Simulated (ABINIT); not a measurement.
# LiCl (Fm-3m): Bethe-Salpeter spectra with ABINIT

Wanted: excitons and ε₂ of LiCl (Fm-3m), with cost.

Method: PBE and many-body steps on it, plane waves, in ABINIT 10.8.3.

## (1) The structure

The structure is cubic, space group Fm-3m (No. 225). Conventional cell: a = 5.143 Å, b = 5.143 Å, c = 5.143 Å, α = 90.00°, β = 90.00°, γ = 90.00°. Nearest to Li lie 6 Cl at 2.57 Å. Cl has 6 Li at 2.57 Å nearest. Farther neighbours and most contacts between anions are not listed.

The cell and positions come from the Crystallography Open Database and are kept as given unless a step says otherwise.

## (2) Empty states on the mesh, 6×6×6 mesh, 199 bands

This step: ABINIT 10.8.3; DFT, PBE, plane waves, norm-conserving pseudopotentials.

The sums over transitions need many empty states on a uniform mesh; this step solves for them.

Contents of run.abi:

```
acell 3*1.0 Angstrom
rprim 
  0.000000000000 2.571500000000 2.571500000000
  2.571500000000 0.000000000000 2.571500000000
  2.571500000000 2.571500000000 -0.000000000000
ntypat 2
znucl 3 17
natom 2
typat 1 2
xred 
  0.000000000000 0.000000000000 0.000000000000
  0.500000000000 0.500000000000 0.500000000000
pp_dirpath "pseudos"
pseudos "Li.upf, Cl.upf"
ecut 33
ngkpt 6 6 6
nshiftk 1
shiftk 0 0 0
kptopt 1
chksymbreak 0
irdden 1
istwfk *1
nband 199
prtvol 0
optdriver 6
gwr_task "HDIAGO"
paral_kgb 0
occopt 1
indata_prefix "in"
outdata_prefix "out"
tmpdata_prefix "tmp"
```

Run with:

```bash
> OMP_NUM_THREADS=1 mpirun -n 8 abinit run.abi > log
```

Output:

```text
.Version 10.8.3 of ABINIT. v10.8.2 released Aug 2026.

 Symmetries : space group Fm -3 m (#225); Bravais cF (face-center cubic)
[... echo of the input left out ...]
== DATASET  1 ==================================================================
-   mpi_nproc: 8, omp_nthreads: 1 (-1 if OMP is not activated)

--- !DatasetInfo
iteration_state: {dtset: 1, }
dimensions: {natom: 2, nkpt: 16, mband: 199, nsppol: 1, nspinor: 1, nspden: 1, mpw: 2092, }
cutoff_energies: {ecut:  33.0, pawecutdg:  -1.0, }
[...]
Direct band gap semiconductor
 Fundamental gap:     6.285 (eV)
   VBM:     0.193 (eV) at k: [ 0.0000E+00,  0.0000E+00,  0.0000E+00]
   CBM:     6.477 (eV) at k: [ 0.0000E+00,  0.0000E+00,  0.0000E+00]
 Direct gap:         6.285 (eV) at k: [ 0.0000E+00,  0.0000E+00,  0.0000E+00]

== END DATASET(S) ==============================================================
================================================================================

 -outvars: echo values of variables after computation  --------
           etotal      0.0000000000E+00
            nband         199
             nkpt          16
          spgroup         225
 [... the other variables as echoed above ...]

 Calculation completed.
```

Elapsed: 14 s, on 8 MPI ranks of AMD EPYC 7B13 (Zen 3), shared host; peak memory 2.4 GiB; 1.8 min of CPU time.

This step gave:

| Property | Result |
| --- | --- |
| gap | 6.285 eV |
| k of the valence top | 0, 0, 0 |
| k of the conduction bottom | 0, 0, 0 |
| least direct gap | 6.285 eV |
| k points computed | 16 |
| lowest point of the top converged band, above the valence top | 168.3002 eV |

On this mesh the gap is 6.285 eV.

The density comes from a self-consistent run that is not shown.

## (3) Screening, 6×6×6 mesh, 191 bands, screening to 239.5 eV

The RPA dielectric matrix is built and inverted for each q.

This step: RPA screening on PBE, plane waves, norm-conserving pseudopotentials.

run.abi, as its differences from that of step 2:

```diff
@@ -20,10 +20,11 @@
 chksymbreak 0
-irdden 1
 istwfk *1
-nband 199
-prtvol 0
-optdriver 6
-gwr_task "HDIAGO"
-paral_kgb 0
 occopt 1
+irdwfk 1
+optdriver 3
+nband 191
+ecuteps 8.8
+inclvkb 2
+awtr 1
+symchi 1
 indata_prefix "in"
```

Output:

```text
.Version 10.8.3 of ABINIT. v10.8.2 released Aug 2026.

 Symmetries : space group Fm -3 m (#225); Bravais cF (face-center cubic)
[... echo of the input left out ...]
== DATASET  1 ==================================================================
-   mpi_nproc: 8, omp_nthreads: 1 (-1 if OMP is not activated)

--- !DatasetInfo
iteration_state: {dtset: 1, }
dimensions: {natom: 2, nkpt: 16, mband: 191, nsppol: 1, nspinor: 1, nspden: 1, mpw: 2092, }
cutoff_energies: {ecut:  33.0, pawecutdg:  -1.0, }
[...]
--------------------------------------------------------------------------------
[... chi0 elements left out ...]
 For q-point:  0.000010 0.000020 0.000030
  dielectric constant =   2.7541
  dielectric constant without local fields =   3.2520

  Average fulfillment of the sum rule on Im[epsilon] for q-point    1 :     88.99  [%]
[... wings left out ...]
  q-point number  2        q = ( 0.166667, 0.000000, 0.000000) [r.l.u.]
--------------------------------------------------------------------------------
[... chi0 elements left out ...]
  Average fulfillment of the sum rule on Im[epsilon] for q-point    2 :     92.29  [%]

 [... 14 further q-points ...]
```

Run time: 59 s. Hardware: 8 MPI ranks; peak memory 2.2 GiB; 7.9 min of CPU time.

Numbers from this step:

| Property | Result |
| --- | --- |
| ε∞ with local fields, on this mesh, along the program's q direction | 2.754 |
| the same without local fields | 3.252 |
| plasma frequency | 20.14 eV |
| plane waves in the screening matrix | 283 |

Local fields lower ε∞ by 15 %.

## (4) Self-energy, 6×6×6 mesh, 191 bands, screening to 239.5 eV

The self-energy is evaluated for the states that the input lists, and the levels follow from it, in one-shot runs by the linearised quasiparticle equation.

This step: G0W0 on PBE, plane waves, norm-conserving pseudopotentials.

run.abi, as its differences from that of step 3:

```diff
@@ -23,8 +23,15 @@
 irdwfk 1
-optdriver 3
+optdriver 4
 nband 191
+gwcalctyp 0
+ecutsigx 33
+symsigma 1
+nkptgw 1
+kptgw 
+  0.0000000000 0.0000000000 0.0000000000
+bdgw 
+  3 9
 ecuteps 8.8
-inclvkb 2
-awtr 1
-symchi 1
+irdscr 1
+ppmodel 1
 indata_prefix "in"
```

Output:

```text
.Version 10.8.3 of ABINIT. v10.8.2 released Aug 2026.

 Symmetries : space group Fm -3 m (#225); Bravais cF (face-center cubic)
[... echo of the input left out ...]
== DATASET  1 ==================================================================
-   mpi_nproc: 8, omp_nthreads: 1 (-1 if OMP is not activated)

--- !DatasetInfo
iteration_state: {dtset: 1, }
dimensions: {natom: 2, nkpt: 16, mband: 191, nsppol: 1, nspinor: 1, nspden: 1, mpw: 2092, }
cutoff_energies: {ecut:  33.0, pawecutdg:  -1.0, }
[...]
7  11.985  -9.607  -4.365  -3.822   0.840  -0.190  -8.414   1.192  13.177
        8  11.985  -9.607  -4.365  -3.822   0.840  -0.190  -8.414   1.192  13.177
        9  11.985  -9.607  -4.365  -3.822   0.840  -0.190  -8.414   1.192  13.177

== END DATASET(S) ==============================================================
================================================================================

 -outvars: echo values of variables after computation  --------
           etotal      0.0000000000E+00
            nband         191
             nkpt          16
          spgroup         225
 [... the other variables as echoed above ...]

 Calculation completed.
```

It took 13 s on 8 MPI ranks; peak memory 2.4 GiB; 1.7 min of CPU time.

Numbers from this step:

```yaml
g0w0_gap_on_the_points_computed: 9.008 eV
starting_gap_on_the_mesh: 6.285 eV
k_of_the_valence_top: 0, 0, 0
k_of_the_conduction_bottom: 0, 0, 0
least_direct_g0w0_gap_on_the_computed_points: 9.008 eV
```

The gap on the mesh goes from 6.28 eV to 9.01 eV, a correction of +2.72 eV.

The gap opens by 2.723 eV; the next steps shift the empty bands rigidly by 2.723 eV.

## (5) Excitons

Optical absorption needs the electron-hole interaction, solved here in a basis of vertical transitions on the mesh.

This step: Bethe-Salpeter equation on PBE with a scissors shift, plane waves, norm-conserving pseudopotentials.

run.abi, as its differences from that of step 4:

```diff
@@ -23,15 +23,17 @@
 irdwfk 1
-optdriver 4
-nband 191
-gwcalctyp 0
-ecutsigx 33
-symsigma 1
-nkptgw 1
-kptgw 
-  0.0000000000 0.0000000000 0.0000000000
-bdgw 
-  3 9
-ecuteps 8.8
+optdriver 99
+bs_calctype 1
+mbpt_sciss 2.723 eV
+bs_loband 3
+nband 8
+bs_exchange_term 1
+bs_coulomb_term 11
+bs_coupling 0
+bs_algorithm 1
+bs_freq_mesh 0 15 0.1 eV
+zcut 0.15 eV
+ecuteps 4
+ecutwfn 16.5
+inclvkb 2
 irdscr 1
-ppmodel 1
 indata_prefix "in"
```

Output:

```text
.Version 10.8.3 of ABINIT. v10.8.2 released Aug 2026.

 Symmetries : space group Fm -3 m (#225); Bravais cF (face-center cubic)
[... echo of the input left out ...]
== DATASET  1 ==================================================================
-   mpi_nproc: 8, omp_nthreads: 1 (-1 if OMP is not activated)

--- !DatasetInfo
iteration_state: {dtset: 1, }
dimensions: {natom: 2, nkpt: 16, mband: 8, nsppol: 1, nspinor: 1, nspden: 1, mpw: 754, }
cutoff_energies: {ecut:  16.5, pawecutdg:  -1.0, }
electrons: {nelect:   1.00000000E+01, charge:   0.00000000E+00, occopt:   1.00000000E+00, tsmear:   1.00000000E-02, }

 Exciton: Calculation of dielectric properties by solving the Bethe-Salpeter equation
 in frequency domain and reciprocal space on a transitions basis set.
 Based on a program developed by L. Reining, V. Olevano, F. Sottile,
 S. Albrecht, and G. Onida. Incorporated in ABINIT by M. Giantomassi.

.Using double precision arithmetic ; gwpc =  8

[... cell and pseudopotentials left out ...]
--------------------------------------------------------------------------------

 ==== K-mesh for the wavefunctions ====
 Number of points in the irreducible wedge :    16
[... list of points left out ...]
 Together with 48 symmetry operations and time-reversal symmetry
 yields   216 points in the full Brillouin Zone.

 ==== Q-mesh for the screening function ====
 Number of points in the irreducible wedge :    16
[... list of points left out ...]
 Together with 48 symmetry operations and time-reversal symmetry
 yields   216 points in the full Brillouin Zone.

 vcoul_init : cutoff-mode = AUXILIARY_FUNCTION
 q-points for optical limit:   1
     1)      0.000010    0.000020    0.000030
 setmesh: FFT mesh size selected  =    20x   20x   20
          total number of points  =         8000

 ==== Fundamental parameters for the solution of the Bethe-Salpeter equation: ====
 Algorithm: Direct diagonalization.
 Dimension of the v, W matrices,  npweps  = 89
 Cutoff for the wavefunctions,    npwwfn  = 725
 Number of k-points in the IBZ,   nkibz   = 16
 Highest empty band included,     nband   = 8
 === Spin UP ===
 Number of resonant transitions          1944
 Lowest occupied state                   3
 Highest occupied state                  5
 Lowest unoccupied state                 6
 Highest unoccupied state                8
 Minimum frequency [eV]           Emin    =   0.00
 Maximum frequency [eV]           Emax    =  15.00
 Frequency step [eV]              dE      =   0.10
 Lorentzian broadening [eV]       eta     =   0.15
 RPA L0 with KS energies and KS wavefunctions
 Scissors operator energy [eV] =          2.72
 Local fields effects (v term) included
 Excitonic effects (W term) included
 Full W_GG' included
 W is read from an external SCR file
 Resonant-only calculation (Hermitian case)

 Calculating epsilon_Macro(q-->0,w), along the following directions:
 q = (  0.893048  0.000000  0.000000) [r.l.u.]
 q = (  0.000000  0.893048  0.000000) [r.l.u.]
 q = (  0.000000  0.000000  0.893048) [r.l.u.]
 q = (  0.000000  0.773402  0.773402) [r.l.u.]
 q = (  0.773402  0.000000  0.773402) [r.l.u.]
 q = (  0.773402  0.773402  0.000000) [r.l.u.]
 Number of electrons calculated from density =    9.9945; Expected =   10.0000
 average of density, n =  0.043549
 r_s =    1.7632
 omega_plasma =   20.1300 [eV]

. Writing resonant excitonic Hamiltonian on file out_BSR; file size=   0.03 [Gb].
 Direct diagonalization of the resonant excitonic Hamiltonian, Matrix size= 1944
. Using LAPACK sequential version.
 Excitonic eigenvalues in eV up to n=   32
   8.06034   8.07600   8.07757   8.53578   8.56798   8.57120   8.82619   8.83193
   8.83330   8.89549   8.89608   8.92919   8.92927   8.93053   8.93513   8.93516
   8.93722   8.95245   8.95246   9.02060   9.02062   9.02139   9.02716   9.02723
   9.04274   9.04465   9.04470   9.16661   9.16682   9.19605   9.20223   9.20256

 First excitonic eigenvalue=    8.06 [eV]
 Last  excitonic eigenvalue=   17.24 [eV]

 GW  direct gap       9.01  0.00 [eV]
 EXC direct gap       8.06  0.00 [eV]
 EXC binding energy   0.95  0.00 [eV]

 Excitonic eigenvalues up to the GW energy gap [eV]
  1 (  8.06  0.00)
  2 (  8.08  0.00)
  3 (  8.08  0.00)
  4 (  8.54  0.00)
  5 (  8.57  0.00)
  6 (  8.57  0.00)
[...]
17 (  8.94  0.00)
 18 (  8.95  0.00)
 19 (  8.95  0.00)

 Macroscopic dielectric function:
 omega [eV] <KS_RPA_nlf>  <GW_RPA_nlf>  <BSE>
   0.0000   2.8277   0.0000   2.4127   0.0000   2.6227   0.0000
   0.1000   2.8279   0.0007   2.4128   0.0003   2.6228   0.0005
   0.2000   2.8286   0.0013   2.4131   0.0006   2.6233   0.0010
   0.3000   2.8297   0.0020   2.4136   0.0009   2.6241   0.0015
   0.4000   2.8313   0.0027   2.4143   0.0012   2.6253   0.0019
   0.5000   2.8332   0.0033   2.4152   0.0015   2.6267   0.0024
   0.6000   2.8357   0.0040   2.4163   0.0018   2.6285   0.0029
   0.7000   2.8386   0.0047   2.4176   0.0021   2.6306   0.0034
   0.8000   2.8420   0.0054   2.4191   0.0024   2.6330   0.0039
   0.9000   2.8458   0.0061   2.4208   0.0027   2.6358   0.0044

 Writing KS-RPA macroscopic dielectric function without local fields to file: out_RPA_NLF_MDF
 Writing GW-RPA macroscopic dielectric function without local fields to file: out_GW_NLF_MDF
 Writing EXC Macroscopic dielectric function to file: out_EXC_MDF

== END DATASET(S) ==============================================================
================================================================================

 -outvars: echo values of variables after computation  --------
           etotal      0.0000000000E+00
            nband           8
             nkpt          16
          spgroup         225
 [... the other variables as echoed above ...]

 Calculation completed.
```

It took 38 s on 8 MPI ranks; peak memory 0.73 GiB.

Numbers from this step:

```
direct gap of the transition levels                            : 9.008 eV
transitions in the window                                      : 1944
first strong exciton (over a fiftieth of the strongest listed) : 8.060 eV
lowest state                                                   : 8.060 eV
binding of the lowest state below the direct gap               : 0.9477 eV
Coulomb term of one mesh cell                                  : 0.7638 eV
```

The binding is 1.2 times the screened Coulomb term of one mesh cell (0.76 eV), so it is not shown settled.

The lowest state lies at 8.060 eV, 0.948 eV under the direct gap.

Lines within 3 meV are set at the lowest of them, and the highest group, which the list may cut short, is left out. Exciton lines, with heights relative to the strongest:

| position (eV) | lines merged | oscillator strength, relative |
| --- | --- | --- |
| 8.060 | 1 | 61 |
| 8.076 | 2 | 100 |
| 8.536 | 1 | 63 |
| 8.568 | 1 | 58 |
| 8.571 | 1 | 58 |
| 8.826 | 1 | 0.0 |
| 8.832 | 2 | 0.0 |
| 8.896 | 2 | 0.0 |
| 8.929 | 3 | 0.5 |

The ε₂ has structure finer than the step of the table below, so its rows give means over 0.5 eV, whole bins alone (the curve runs from 0 to 15 eV). Peaks (eV: height): BSE 8.10: 8.10, 8.60: 8.44, 9.90: 3.88, 10.60: 3.56, 11.60: 4.47, 13.20: 4.65; no electron-hole interaction 9.80: 3.54, 10.80: 5.75, 11.40: 6.27, 12.40: 7.10, 12.90: 8.67; Kohn-Sham, no shift 7.10: 3.48, 8.10: 5.71, 8.70: 6.26, 10.20: 8.52.

Mean over the three Cartesian directions of q; broadening 0.15 eV; transition window only. Limits: finite bands, cutoff and mesh; exciton not shown settled in the k mesh. The ε₂ by photon energy; means over each step:

| photon energy (eV) | BSE | no electron-hole interaction | Kohn-Sham, no shift |
| --- | --- | --- | --- |
| 0.5 | 0.00245 | 0.0015 | 0.00334 |
| 1.0 | 0.00497 | 0.00300 | 0.00682 |
| 1.5 | 0.00768 | 0.00462 | 0.0106 |
| 2.0 | 0.0107 | 0.00632 | 0.0148 |
| 2.5 | 0.0141 | 0.00819 | 0.0199 |
| 3.0 | 0.0182 | 0.0102 | 0.0260 |
| 3.5 | 0.0232 | 0.0126 | 0.0338 |
| 4.0 | 0.0295 | 0.0154 | 0.0443 |
| 4.5 | 0.0380 | 0.0186 | 0.0594 |
| 5.0 | 0.0498 | 0.0226 | 0.0834 |
| 5.5 | 0.0674 | 0.0277 | 0.130 |
| 6.0 | 0.0964 | 0.0341 | 0.316 |
| 6.5 | 0.151 | 0.0429 | 0.674 |
| 7.0 | 0.281 | 0.0553 | 2.67 |
| 7.5 | 0.848 | 0.0742 | 2.35 |
| 8.0 | 5.20 | 0.107 | 4.96 |
| 8.5 | 6.30 | 0.192 | 4.77 |
| 9.0 | 2.40 | 0.525 | 4.64 |
| 9.5 | 2.83 | 1.54 | 5.03 |
| 10.0 | 3.23 | 2.70 | 7.24 |
| 10.5 | 2.88 | 3.68 | 6.98 |
| 11.0 | 2.68 | 4.71 | 5.23 |
| 11.5 | 3.91 | 5.39 | 3.34 |
| 12.0 | 3.61 | 3.92 | 2.04 |
| 12.5 | 4.09 | 6.45 | 1.32 |
| 13.0 | 4.14 | 7.50 | 0.717 |
| 13.5 | 3.95 | 6.47 | 0.304 |
| 14.0 | 2.41 | 3.77 | 0.159 |
| 14.5 | 1.88 | 2.75 | 0.0827 |

## (6) Triplet (no exchange term)

run.abi, as its differences from that of step 5:

```diff
@@ -27,4 +27,4 @@
 bs_loband 3
-nband 8
-bs_exchange_term 1
+nband 7
+bs_exchange_term 0
 bs_coulomb_term 11
@@ -32,3 +32,3 @@
 bs_algorithm 1
-bs_freq_mesh 0 15 0.1 eV
+bs_freq_mesh 0 13 0.1 eV
 zcut 0.15 eV
```

Output:

```text
.Version 10.8.3 of ABINIT. v10.8.2 released Aug 2026.

 Symmetries : space group Fm -3 m (#225); Bravais cF (face-center cubic)
[... echo of the input left out ...]
== DATASET  1 ==================================================================
-   mpi_nproc: 8, omp_nthreads: 1 (-1 if OMP is not activated)

--- !DatasetInfo
iteration_state: {dtset: 1, }
dimensions: {natom: 2, nkpt: 16, mband: 7, nsppol: 1, nspinor: 1, nspden: 1, mpw: 754, }
cutoff_energies: {ecut:  16.5, pawecutdg:  -1.0, }
electrons: {nelect:   1.00000000E+01, charge:   0.00000000E+00, occopt:   1.00000000E+00, tsmear:   1.00000000E-02, }

 Exciton: Calculation of dielectric properties by solving the Bethe-Salpeter equation
 in frequency domain and reciprocal space on a transitions basis set.
 Based on a program developed by L. Reining, V. Olevano, F. Sottile,
 S. Albrecht, and G. Onida. Incorporated in ABINIT by M. Giantomassi.

.Using double precision arithmetic ; gwpc =  8

[... cell and pseudopotentials left out ...]
--------------------------------------------------------------------------------

 ==== K-mesh for the wavefunctions ====
 Number of points in the irreducible wedge :    16
[... list of points left out ...]
 Together with 48 symmetry operations and time-reversal symmetry
 yields   216 points in the full Brillouin Zone.

 ==== Q-mesh for the screening function ====
 Number of points in the irreducible wedge :    16
[... list of points left out ...]
 Together with 48 symmetry operations and time-reversal symmetry
 yields   216 points in the full Brillouin Zone.

 vcoul_init : cutoff-mode = AUXILIARY_FUNCTION
 q-points for optical limit:   1
     1)      0.000010    0.000020    0.000030
 setmesh: FFT mesh size selected  =    20x   20x   20
[...]
average of density, n =  0.043549
 r_s =    1.7632
 omega_plasma =   20.1300 [eV]

. Writing resonant excitonic Hamiltonian on file out_BSR; file size=   0.01 [Gb].
 Direct diagonalization of the resonant excitonic Hamiltonian, Matrix size= 1296
. Using LAPACK sequential version.
 Excitonic eigenvalues in eV up to n=   32
   7.99705   8.01799   8.01981   8.49434   8.52598   8.52891   8.82421   8.83476
   8.83578   8.89367   8.89414   8.92998   8.93000   8.93146   8.93153   8.93294
   8.93323   8.95081   8.95084   9.01870   9.01874   9.01956   9.02716   9.02726
   9.04274   9.04486   9.04497   9.16429   9.16473   9.19208   9.20101   9.20132

 First excitonic eigenvalue=    8.00 [eV]
 Last  excitonic eigenvalue=   14.61 [eV]

 GW  direct gap       9.01  0.00 [eV]
 EXC direct gap       8.00  0.00 [eV]
 EXC binding energy   1.01  0.00 [eV]

 Excitonic eigenvalues up to the GW energy gap [eV]
  1 (  8.00  0.00)
  2 (  8.02  0.00)
  3 (  8.02  0.00)
[...]
18 (  8.95  0.00)
 19 (  8.95  0.00)

 Macroscopic dielectric function:
 omega [eV] <KS_RPA_nlf>  <GW_RPA_nlf>  <BSE>
   0.0000   2.5034   0.0000   2.1527   0.0000   2.3976   0.0000
   0.1000   2.5036   0.0006   2.1528   0.0003   2.3978   0.0005
   0.2000   2.5042   0.0012   2.1531   0.0005   2.3982   0.0009
[...]
0.8000   2.5159   0.0047   2.1582   0.0021   2.4077   0.0038
   0.9000   2.5193   0.0054   2.1597   0.0023   2.4104   0.0043

 Writing KS-RPA macroscopic dielectric function without local fields to file: out_RPA_NLF_MDF
 Writing GW-RPA macroscopic dielectric function without local fields to file: out_GW_NLF_MDF
 Writing EXC Macroscopic dielectric function to file: out_EXC_MDF

== END DATASET(S) ==============================================================
================================================================================

 -outvars: echo values of variables after computation  --------
           etotal      0.0000000000E+00
            nband           7
             nkpt          16
          spgroup         225
 [... the other variables as echoed above ...]

 Calculation completed.
```

The job ended after 15 s (8 MPI ranks; peak memory 0.69 GiB; 2 min of CPU time).

The lowest triplet lies at 7.997 eV; without spin-orbit coupling triplets are dark, so no spectrum is read.

(Continued in part 2 of 3.)

[Paths, hosts, dates, memory and timing lines, banners, echoed tables and standing remarks are left out of the program output.]

[Logs are printed without paths, hosts, clocks, repeated set-up lines and the standing remarks that a program may print on its own settings, such as how far it seeks lower states.]

[Runs of the session that timed out or met a known fault of the program may be left out.]

[Hosts, paths, dates, database ids (printed as entryN), source tags and the programs' standing remarks are cut or masked in the printed files.]

[G0W0 gaps are taken among the corrected bands and points alone; a level outside them can change the order at an edge.]

[Where the unnamed code stands beside ABINIT at settings called matched, ABINIT's density can come from a denser mesh and the files from another edition; pairs whose starting gaps differed by over 0.03 eV were left out, so agreement reads better than it is.]
